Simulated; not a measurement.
# ScF3 (Pm-3m):H_i (+1), local modes and isotope shifts

Which modes are local to H_i in ScF3 (Pm-3m), and how do they shift with mass?

Main program and level: unnamed code; plane-wave PAW DFT, r2SCAN; finite-displacement force constants among the atoms nearest to a defect, the others at rest.

### 1. The structure

The cell holds 49 atoms: 12 Sc, 36 F and 1 H. Cell: a = 9.012 Å, b = 9.012 Å, c = 11.400 Å, α = 71.6°, β = 71.6°, γ = 66.4°. It derives from ScF3 (space group Pm-3m). Nearest the centre at fractional (0.500, 0.250, 0.500): F14 at 0.97 Å, Sc28 at 1.16 Å, H49 at 1.59 Å, F46 at 2.08 Å, F34 at 2.22 Å, F36 at 2.23 Å, F43 at 2.37 Å, Sc5 at 3.02 Å. The cell carries charge +1.

The cell's shortest repeat is 9.0 Å.

### 2. Vibrational modes, charge +1

Displacing only the atoms next to the defect is far cheaper than the whole cell and serves for modes that stay there; each atom costs up to six self-consistent solves.

The 5 atoms nearest to the defect's light atom are displaced in turn, the others stay at rest.

phon.qp1/input.yaml reads:

```yaml
crystal:
  lattice:
    - [-2.84989636, 4.93616535, 6.98087791]
    - [5.69979273, 5.0e-08, 6.98087795]
    - [5.69979273, 9.87233059, -7.0e-08]
  atoms:
    - { symbol: Sc, position: [-0.0048649281, 0.00163551162, 0.0003914625] }
    - { symbol: Sc, position: [0.00091363111, 0.33594712038, 0.16314008919] }
    - { symbol: Sc, position: [0.00557908358, 0.66410881539, 0.33264890549] }
    - { symbol: Sc, position: [0.49678011849, 0.16622758605, 0.08529453098] }
    - { symbol: Sc, position: [0.50107653254, 0.49958761703, 0.25029782913] }
    - { symbol: Sc, position: [0.51063639392, 0.82883691518, 0.41633775407] }
    - { symbol: F, position: [-0.00530607143, 0.16814889709, 0.08461669512] }
    - { symbol: F, position: [0.00172286997, 0.50108535098, 0.24860533636] }
    - { symbol: F, position: [0.00497800561, 0.83494237791, 0.41523137652] }
    - { symbol: F, position: [0.49936150669, 0.33045960905, 0.17193195047] }
    - { symbol: F, position: [0.50279930149, 0.66073021071, 0.33871088657] }
    - { symbol: F, position: [0.49563135761, 0.99973403895, 0.00193768347] }
    - { symbol: F, position: [0.49541354819, -0.00097506685, 0.2529388352] }
    - { symbol: F, position: [0.53951903905, 0.3128825795, 0.41744275654] }
    - { symbol: F, position: [0.48007281824, 0.67050795913, 0.09085818249] }
    - { symbol: F, position: [0.9950339638, 0.16901780531, 0.33417520384] }
    - { symbol: F, position: [1.00392787892, 0.50044663982, -0.0041435547] }
    - { symbol: F, position: [1.01648795683, 0.82717832126, 0.16401622999] }
    - { symbol: F, position: [0.24786200179, 0.24618406218, 0.1304532021] }
    - { symbol: F, position: [0.25452974433, 0.56198228312, 0.31451567984] }
    - { symbol: F, position: [0.25806397184, 0.91292002231, 0.46638581046] }
    - { symbol: F, position: [0.74584386663, 0.08263591784, 0.0446938184] }
    - { symbol: F, position: [0.74957108012, 0.42074075972, 0.20739857438] }
    - { symbol: F, position: [0.75598226457, 0.76092222424, 0.36868627703] }
    - { symbol: Sc, position: [0.0178128393, -0.00452136118, 0.49596866977] }
    - { symbol: Sc, position: [-0.02562707907, 0.34162885764, 0.67036600143] }
    - { symbol: Sc, position: [-0.01326379586, 0.67341042997, 0.8324146593] }
    - { symbol: Sc, position: [0.46469936149, 0.16784602037, 0.59917792216] }
    - { symbol: Sc, position: [0.48216817247, 0.50545878047, 0.75411879422] }
    - { symbol: Sc, position: [0.49118958731, 0.8320445864, 0.9227908887] }
    - { symbol: F, position: [-0.0128748414, 0.16973203435, 0.5835411712] }
    - { symbol: F, position: [-0.01482820228, 0.5069068854, 0.74835206186] }
    - { symbol: F, position: [-0.00754317542, 0.83756375379, 0.91485916901] }
    - { symbol: F, position: [0.48325922511, 0.33475790652, 0.66799589083] }
    - { symbol: F, position: [0.48631107437, 0.66914663839, 0.83736201313] }
    - { symbol: F, position: [0.50004109541, 1.00220179877, 0.5030169928] }
    - { symbol: F, position: [0.50806384259, -0.00431982879, 0.75015806924] }
    - { symbol: F, position: [0.48130978209, 0.33834888287, 0.92046815646] }
    - { symbol: F, position: [0.50755322704, 0.6646059481, 0.58385900254] }
    - { symbol: F, position: [0.99197709957, 0.17095632219, 0.83362356916] }
    - { symbol: F, position: [0.97851431438, 0.5059494535, 0.50285830979] }
    - { symbol: F, position: [0.96796608495, 0.84877653557, 0.66598799815] }
    - { symbol: F, position: [0.22886917387, 0.25764084747, 0.61954718906] }
    - { symbol: F, position: [0.23584095226, 0.59799009088, 0.77741902723] }
    - { symbol: F, position: [0.24478891684, 0.92913484676, 0.9493705894] }
    - { symbol: F, position: [0.74392512586, 0.11423664865, 0.51321006524] }
    - { symbol: F, position: [0.73056731537, 0.40955780169, 0.7156363298] }
    - { symbol: F, position: [0.73918506926, 0.74227931922, 0.88503455238] }
    - { symbol: H, position: [0.69382895606, 0.20714931864, 0.44521041443] }
  host:
    repeats: [1, 1, 2]
    atoms:
      - { symbol: Sc, position: [0.0, 0.0, 0.0] }
      - { symbol: Sc, position: [0.0, 0.33333333, 0.33333333] }
      # ... 22 more atoms of the perfect host
total_charge: 1
basis:
  ecutwfc: 500
  xc_grid: 2
hamiltonian:
  xc: r2scan
kpoints:
  mp_grid: { grid: [1, 1, 1] }
scf:
  occupations: { method: fermi_dirac, width: 0.01 }
  max_iter: 100
output: {}
checkpoint:
  read: "../qp1.relax_smeared.run"
  write: "../phon.qp1.run"
  compress: false
  write_wavefunctions: false
  write_every: 100000
phonons:
  supercell: [1, 1, 1]
  displaced_sites: [13, 15, 27, 45, 48]
```

Command:

```sh
dft run input.yaml --threads 4 --pin off --max-ram 7536MiB --backend cpu --events-out ev --progress --plain --runs-dir out
```

Numbers of over 12 decimals in the logs are rounded to 6 here.

Log:

```text
[... repeated set-up lines and file paths are left out, and long positions are rounded to six places ...]
Warning: basis.xc_grid 2: finite-displacement phonons take 5 at the least, and a number is run as typed, so the frequencies can be off [figures from the program's tests cut]
Engine: dft, x86_64-unknown-linux-gnu
Pseudopotentials: kind: paw
Pseudopotential: Sc, paw, valence charge 11, recommended cutoff 500 eV (meta_gga), Sc.paw
Pseudopotential: F, paw, valence charge 7, recommended cutoff 500 eV (meta_gga), F.paw
Pseudopotential: H, paw, valence charge 1, recommended cutoff 500 eV (meta_gga), H.paw
Functional definition: r2SCAN
  parameter k0 = 0.174
  parameter k1 = 0.065
  parameter a1 = 4.9479
  exchange = r2scan_x(k0 = k0, k1 = k1, a1 = a1)
  correlation = r2scan_c
Crystal: 49 atoms, lattice volume = 785.631 Å³
Basis set: ecut = 500 eV, 19889 PW (Γ), exchange–correlation on 144×144×180 points (8 copies of the dense FFT grid, shifted against one another)
Bands: 241, of which v1, the nominal top of the filled ones, is band 192 counted from 1 (191 counted from 0)
Symmetry: 1 space group operations
k-points: 1
Non-local potential: Sc, projectors of the file, l = 0: 3, l = 1: 2, l = 2: 3, l = 3: 1
Non-local potential: F, projectors of the file, l = 0: 2, l = 1: 2, l = 2: 1
Non-local potential: H, projectors of the file, l = 0: 2, l = 1: 1
PAW form: soft (Blöchl's): semilocal exchange-correlation on the pseudo side does not see the compensation charge
PAW frozen core: Sc, regenerated for the run's functional (the file was generated under x = pbe(κ = 0.804, μ = 0.219515), c = pbe(β = 0.066725))
PAW frozen core: F, regenerated for the run's functional (the file was generated under x = pbe(κ = 0.804, μ = 0.219515), c = pbe(β = 0.066725))
PAW one-centre angular grid: Sc, 590 points (default); XC on 160 Gauss nodes
PAW one-centre angular grid: F, 302 points (default); XC on 160 Gauss nodes
PAW one-centre angular grid: H, 302 points (default); XC on 160 Gauss nodes
Initial density: read from a saved state, or passed on in memory by an earlier SCF of this step, an earlier step, the calling program or the single point that the run made first
Initial wavefunctions: those read from a saved state, or passed on in memory by an earlier step or the calling program
Functional: x = r2scan, c = r2scan; τ floored in thin density (d = 2e-4 eV/Å³)
iter 1 solved again at ethr=5.89e-12 eV; its pass at ethr=3.10e-3 eV (dr2=2.26e-8 eV) is discarded
SCF iter   1: F=—  HF=-54956.704371 eV  |F-HF|=—  |Δ(HF+E_count)|=         —  Δρ=1.36e-6  dr2=2.26e-8  dr2_τ=1.16e-9  ethr=5.89e-12  ⟨swp⟩=1.0  Hψ=664  notcnv=0
preconditioner: auto → Resta (q_TF=auto, 2.421 Å⁻¹)  ε∞=2.9  [insulator: Δε(μ)=6.935 eV  Ē_g=18.230 eV  σ=0.010 eV  W_gap=1.00  n_scr=198 (ndim 8)  ℏωp=25.1 eV  f_vac=0.303  D(μ)=0.00/eV (n_scr^D=0)  ε∞_Penn≈2.9]
SCF iter   2: F=—  HF=-54956.704371 eV  |F-HF|=—  |Δ(HF+E_count)|=   5.85e-9  Δρ=8.65e-7  dr2=1.11e-8  dr2_τ=5.60e-10  ethr=5.88e-12  ⟨swp⟩=1.0  Hψ=241  notcnv=0
SCF iter   3: F=—  HF=-54956.704371 eV  |F-HF|=—  |Δ(HF+E_count)|=   4.23e-9  Δρ=1.76e-7  dr2=1.52e-10  dr2_τ=7.95e-10  ethr=2.88e-12  ⟨swp⟩=2.0  Hψ=382  notcnv=0
SCF iter   4: F=—  HF=-54956.704371 eV  |F-HF|=—  |Δ(HF+E_count)|=   2.77e-9  Δρ=1.26e-7  dr2=8.12e-11  dr2_τ=1.38e-11  ethr=1.00e-12  ⟨swp⟩=5.0  Hψ=866  notcnv=0
SCF iter   5: F=-54956.704371 eV  HF=-54956.704371 eV  |F-HF|=8.00e-11  |Δ(HF+E_count)|=  7.28e-11  Δρ=1.95e-8  dr2=3.68e-12  dr2_τ=2.82e-11  ethr=1.00e-12  ⟨swp⟩=4.0  Hψ=719  notcnv=0
SCF 1 converged in 5 iterations: F = -54956.704371 eV  dr2 = 3.68e-12
[...]
SCF 2 converged in 2 iterations: F = -54956.704371 eV  dr2 = 1.67e-12
[...]
SCF 3 converged in 9 iterations: F = -54956.704297 eV  dr2 = 2.17e-12
[...]
SCF 4 converged in 4 iterations: F = -54956.704312 eV  dr2 = 2.35e-12
[...]
SCF 8 converged in 4 iterations: F = -54956.704299 eV  dr2 = 2.32e-12
[...]
SCF 9 converged in 9 iterations: F = -54956.704357 eV  dr2 = 7.57e-13
[...]
SCF 10 converged in 4 iterations: F = -54956.704362 eV  dr2 = 3.50e-12
[...]
SCF 11 converged in 9 iterations: F = -54956.704335 eV  dr2 = 1.76e-12
[...]
SCF 12 converged in 5 iterations: F = -54956.704333 eV  dr2 = 9.16e-13
[...]
SCF 13 converged in 9 iterations: F = -54956.704355 eV  dr2 = 9.34e-13
[...]
SCF 14 converged in 4 iterations: F = -54956.704351 eV  dr2 = 3.48e-12
[...]
SCF 28 converged in 4 iterations: F = -54956.704367 eV  dr2 = 1.90e-12
[...]
SCF 29 converged in 8 iterations: F = -54956.704342 eV  dr2 = 3.44e-12
[...]
SCF 30 converged in 5 iterations: F = -54956.704330 eV  dr2 = 7.70e-13
[...]
SCF 31 converged in 8 iterations: F = -54956.704348 eV  dr2 = 3.06e-12
[...]
SCF 32 converged in 4 iterations: F = -54956.704353 eV  dr2 = 5.33e-12
SCF converged after 2 iterations
Free energy (F): -54956.704371 eV
Harris-Foulkes:  -54956.704371 eV  (|F-HF|=4.37e-11)
Internal energy: -54956.704371 eV  (E = F + TS)
E sigma→0 (E₀):  -54956.704371 eV
Fermi energy:    2.578762 eV
--- Per-component energies (eV) ---
  E_band       = -5116.622954
  E_kinetic    = 10640.945828
  E_local      = -40542.099334  (includes V_loc(G=0)·N_el)
  E_nonlocal   = 3523.408555
  E_hartree    = 15334.876949
  E_xc         = -4077.590902
  E_vxc        = -5921.957957  (∫ρ·V_xc dr)
  E_paw        = -18853.407520  (= ΣΔE_a)
  E_vpaw       = -3914.511169  (= ΣTr[D̂ρ^β])
  E_aug_tail   = 0.037336  (compensation charges beyond the density's cutoff)
  E_vtau       = 427.799895  (kinetic-family band-sum trace: ∫τ·v_τ [+ j·A + Jᵃ·Aᵃ] dr)
  E_ewald      = -20978.883285
  E_core_change = -3.991997  (= ΣΔE_core)
  E_smearing   = -0.000000  (= −TS)
  E_closure    = -0.000000  (closes the sum)
  E_deformation_potential = 10.512117  (in the stress; not in F)
  Σ components = -54956.704371   (vs F -54956.704371, Δ=0.00e0)
--- Forces (eV/Å), atoms counted from 1 ---
  atom   1  Sc     0.00021050     0.00184665     0.00027204
  atom   2  Sc     0.00219433     0.00096931     0.00002903
  [... 2 atoms left out ...]
  atom   5  Sc     0.00095986     0.00569760    -0.00309614
  [... 8 atoms left out ...]
  atom  14  F     -0.00094421     0.00043942     0.00075153
  [... 5 atoms left out ...]
  atom  20  F      0.00202499    -0.00249500    -0.00076167
  [... 7 atoms left out ...]
  atom  28  Sc    -0.00302544    -0.00262685     0.00378290
  [... 5 atoms left out ...]
  atom  34  F      0.00459562     0.00239320     0.00320523
  [... 1 atom left out ...]
  atom  36  F     -0.00297577    -0.00132412    -0.00216631
  atom  37  F     -0.00006454     0.00242301    -0.00161467
  [... 5 atoms left out ...]
  atom  43  F      0.00262318    -0.00110926    -0.00143739
  [... 2 atoms left out ...]
  atom  46  F     -0.00200399     0.00358625     0.00048864
  [... 2 atoms left out ...]
  atom  49  H      0.00208129    -0.00073074    -0.00138571
  max |Σ_I F_I| component: 8.78e-4 eV/Å
--- Band table (eV) ---
  k-point 0: bands = ["-49.0689", "-48.7459", "-48.6561", "-48.5483", [... 233 left out ...] "8.6248", "8.8251", "8.8737", "8.9950"]
--- Phonons: 30 displaced members + reference (amplitude 0.0025 Å, Σ member SCF iterations 196) ---
  symmetry images taken by strict's conditions (phonons.symmetry_images: auto; settled by no image being taken that strict refuses)
  force constants formed among 5 of 49 sites (F 13, F 15, Sc 27, F 45, H 48); the other 44 at rest. The modes move the named sites alone.
  the frequencies, the zero-point energy and the sums are of the block with the acoustic sum rule laid on its rows. Row sums over every site: 1.8e-2 eV/Å² at the most
  transpose residual: 3.3e-4 eV/Å²
  largest component of a force at the reference: 3.8e-3 eV/Å on a named site, 5.7e-3 eV/Å on a site at rest
  frequencies among the named sites at Γ of the cell (cm⁻¹): 116.78 141.72 161.98 172.55 175.31 247.91 311.36 318.92 352.60 374.25 477.59 511.94 865.39 1058.96 2611.24
  unstable modes among the named sites: 0
  frequencies as built, with no sum rule (cm⁻¹): 116.74 141.69 161.98 172.42 175.31 247.96 311.38 318.76 352.66 374.29 477.51 511.92 865.38 1058.97 2611.23
  zero-point energy: 0.489645 eV/cell   skipped modes (ω ≤ 0): 0
  not written: the harmonic force-constant file, the file of eigenvectors (these modes' are written with the force constants), the density of states and the dispersion, which are of every site
```

The job ended after 3.7 min (4 threads of Intel Xeon Platinum 8259CL at 2.50GHz (Skylake/Cascade Lake), shared host; peak memory 1.5 GiB; 14 min of CPU time).

Reading the cycles: dr2 is the Hartree energy of the density residual (eV), the measure of convergence; HF is the Harris–Foulkes estimate of the energy, which meets the free energy F at convergence.

Frequencies (cm⁻¹): 117, 142, 162, 173, 175, 248, 311, 319, 353, 374, 478, 512, 865, 1059, 2611.

The highest modes, neighbours within 0.3 cm⁻¹ together, with the atoms that hold the largest share of the mass-weighted motion:

```csv
mode (cm⁻¹),modes,mostly on,share
2611,1,H49,0.95
1059,1,H49,0.92
865,1,H49,0.95
512,1,3 F atoms,0.89
478,1,F16,0.94
374,1,Sc28,0.83
353,1,Sc28,0.99
319,1,3 F atoms,0.84
311,1,Sc28,0.71
248,1,3 F atoms,0.77
175,1,F16,0.90
173,1,3 F atoms,0.99
```

Displacements in the mode at 2611 cm⁻¹, the longest set to 1:

```csv
atom,x,y,z
H49,0.14,-0.88,0.45
F46,-0.01,0.05,-0.02
```

The same force constants with one atom's mass changed (harmonic; one of equivalent atoms and modes; a selection: the three modes with most weight on each atom were tried, and rows pass where the shift fits the atom's share). 0.113 u is the muon, whose zero-point motion makes the harmonic value poor.

```csv
atom,mass (u),new mass (u),mode (cm⁻¹),with the new mass (cm⁻¹),old over new
H49,1.008,0.113,2611,7597,0.344
H49,1.008,0.113,1059,3063,0.346
H49,1.008,0.113,865,2523,0.343
H49,1.008,2.014,2611,1898,1.376
H49,1.008,2.014,1059,781,1.356
H49,1.008,2.014,865,628,1.378
H49,1.008,3.016,2611,1593,1.639
H49,1.008,3.016,1059,670,1.579
H49,1.008,3.016,865,527,1.643
```

### 3. What came out

```yaml
atoms_displaced: 5
highest_modes: 2611, 1059, 865, 512 cm⁻¹
highest_mode_lies_on: H49, share 0.95
```

**Reading.** The highest mode among the displaced atoms lies at 2611 cm⁻¹, with a share of 0.95 on H49. More than 3 % above the host's highest zone-centre mode (652 cm⁻¹, from a linear-response run of the host's unit cell, which may be at another functional or a lower cutoff, so it is good to some per cent) lie 2611 cm⁻¹ (H49), 1059 cm⁻¹ (H49), 865 cm⁻¹ (H49). A mode above the host's spectrum can't spread into the crystal, and holding atoms can only lower the highest mode, so that one is local unless the host has higher modes off the zone centre. In the relaxed cell the nearest neighbours of H49 are F46 at 1.01 Å, F14 at 1.40 Å and Sc28 at 2.32 Å. Deuterium moves the 2611 cm⁻¹ mode to 1898 cm⁻¹, a ratio of 1.376 against √2 = 1.414 for a hydrogen on a fixed wall. These values are harmonic: anharmonicity lowers a free stretch of hydrogen by some per cent, and for hydrogen in a short hydrogen bond or a bridge it is much larger. Limits: harmonic modes at zero temperature, the far atoms held, one cell of 49 atoms sampled at the zone centre, and r2SCAN's own bond lengths, which move frequencies by a few per cent. The run warns that the grid of the exchange–correlation energy is coarse for finite displacements.

[Logs are printed without paths, hosts, clocks, repeated set-up lines and the standing remarks that a program may print on its own settings, such as how far it seeks lower states.]

[Hosts, paths, dates, database ids (printed as entryN), source tags and the programs' standing remarks are cut or masked in the printed files.]

[For some hosts the program warned that the k-mesh of the response run may be too coarse for force constants and the static dielectric constant; such warnings are not shown here.]
